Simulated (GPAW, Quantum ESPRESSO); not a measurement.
The O K edge of atom 5 in TiBrO (Pmmn), with 2 Ti at 1.95 Å and 2 Ti at 2.24 Å (4-fold, site symmetry mm2), was computed in 2 ways: excited-electron core hole (neutral cell) and no core hole. Program and functional: Quantum ESPRESSO XSpectra, LDA, Lorentzian half width 0.3 eV up to 4 eV, rising linearly to 2.5 eV at 25 eV; cells of 6 and 12 atoms (the run without a hole in the smaller).

Each run is counted from its own lowest empty level or Fermi level and scaled to a mean of 1 over its first 20 eV.

| E (eV) | run 1 | run 2 |
| --- | --- | --- |
| -2.0 | 0.07 | 0.07 |
| -1.5 | 0.10 | 0.10 |
| -1.0 | 0.16 | 0.16 |
| -0.5 | 0.33 | 0.31 |
| 0.0 | 1.05 | 1.00 |
| 0.5 | 1.68 | 1.60 |
| 1.0 | 1.28 | 1.61 |
| 1.5 | 1.63 | 1.50 |
| 2.0 | 1.48 | 1.83 |
| 2.5 | 1.92 | 2.23 |
| 3.0 | 0.96 | 2.09 |
| 3.5 | 0.45 | 0.68 |
| 4.0 | 0.43 | 0.45 |
| 4.5 | 0.62 | 0.48 |
| 5.0 | 0.91 | 0.69 |
| 5.5 | 1.02 | 0.83 |
| 6.0 | 1.04 | 0.86 |
| 6.5 | 1.03 | 0.88 |
| 7.0 | 1.10 | 0.89 |
| 7.5 | 1.23 | 0.96 |
| 8.0 | 1.27 | 1.04 |
| 8.5 | 1.28 | 1.09 |
| 9.0 | 1.25 | 1.14 |
| 9.5 | 1.20 | 1.14 |
| 10.0 | 1.17 | 1.12 |
| 10.5 | 1.13 | 1.10 |
| 11.0 | 1.10 | 1.08 |
| 11.5 | 1.05 | 1.07 |
| 12.0 | 0.97 | 1.06 |
| 12.5 | 0.88 | 0.99 |
| 13.0 | 0.80 | 0.90 |
| 13.5 | 0.77 | 0.82 |
| 14.0 | 0.76 | 0.78 |
| 14.5 | 0.75 | 0.75 |
| 15.0 | 0.76 | 0.73 |
| 15.5 | 0.76 | 0.73 |
| 16.0 | 0.78 | 0.73 |
| 16.5 | 0.80 | 0.73 |
| 17.0 | 0.81 | 0.74 |
| 17.5 | 0.82 | 0.75 |
| 18.0 | 0.81 | 0.75 |
| 18.5 | 0.79 | 0.75 |
| 19.0 | 0.77 | 0.73 |
| 19.5 | 0.74 | 0.71 |
| 20.0 | 0.72 | 0.68 |
| 20.5 | 0.70 | 0.66 |
| 21.0 | 0.69 | 0.64 |
| 21.5 | 0.68 | 0.62 |
| 22.0 | 0.68 | 0.61 |
| 22.5 | 0.67 | 0.61 |
| 23.0 | 0.67 | 0.60 |
| 23.5 | 0.67 | 0.60 |
| 24.0 | 0.68 | 0.60 |
| 24.5 | 0.68 | 0.59 |
| 25.0 | 0.68 | 0.59 |
| 25.5 | 0.68 | 0.59 |
| 26.0 | 0.68 | 0.59 |
| 26.5 | 0.69 | 0.59 |
| 27.0 | 0.70 | 0.59 |
| 27.5 | 0.70 | 0.59 |
| 28.0 | 0.71 | 0.60 |
| 28.5 | 0.72 | 0.60 |
| 29.0 | 0.72 | 0.60 |
| 29.5 | 0.73 | 0.61 |
| 30.0 | 0.73 | 0.61 |
| 30.5 | 0.73 | 0.61 |
| 31.0 | 0.74 | 0.62 |
| 31.5 | 0.74 | 0.62 |
| 32.0 | 0.74 | 0.62 |

**Question.** Which run is which?

Run 1: excited-electron core hole (neutral cell) (area from −2 to 6 eV 7.3, main maxima 0.5 eV (1.70), 1.6 eV (1.69), 2.5 eV (1.93) and 8.6 eV (1.28)). Run 2: no core hole (area from −2 to 6 eV 8.0, main maxima 0.8 eV (1.77), 1.9 eV (1.90), 2.8 eV (2.60) and 9.2 eV (1.15)). With each curve scaled to its own mean, the area from −2 to 6 eV with the hole is 7.3 against 8.0, and the centre of weight from −1 to 20 eV moves by +0.3 eV (first and strongest maxima below 20 eV: 0.8 eV (1.77), 1.9 eV (1.90) and 2.8 eV (2.60) without the hole, 0.5 eV (1.70), 1.6 eV (1.69) and 2.5 eV (1.93) with it): the near-edge weight falls against the higher-lying part.

Measured cost of this study's runs, whether or not they are used above (LDA, TiBrO, cutoff 52 Ry), on shared hosts:

| program | run | atoms | k-mesh | core hole | hardware | wall time |
| --- | --- | --- | --- | --- | --- | --- |
| Quantum ESPRESSO's pw.x | SCF | 6 | 8×7×3 | – | 4 MPI ranks of Arm Neoverse V2 | 44 s |
| Quantum ESPRESSO's xspectra.x | a stored spectrum broadened anew | 6 | 9×8×4 | – | 1 thread of Arm Neoverse V2 | 11 s |
| Quantum ESPRESSO's pw.x | SCF | 12 | 5×5×5 | XCH | 4 MPI ranks of Arm Neoverse V2 | 2.5 min |
| Quantum ESPRESSO's xspectra.x | a stored spectrum broadened anew | 12 | 6×6×6 | XCH | 1 thread of Arm Neoverse V2 | 8.7 s |

Each time is that of one step. Some steps read the files of earlier runs, which need not all be listed here.

[Hosts, paths, dates, database ids (printed as entryN), source tags and the programs' standing remarks are cut or masked in the printed files.]

[Lists of maxima count a maximum above −3 eV only where it reaches 4 % of the highest in the window and stands out from its surroundings by 2 % of it (1.5 % where it reaches 55 %); shoulders and weaker maxima are passed over, and of the rest the first, up to two pre-edge ones and the few strongest are named.]

[This study's Quantum ESPRESSO runs used version 7.5.]
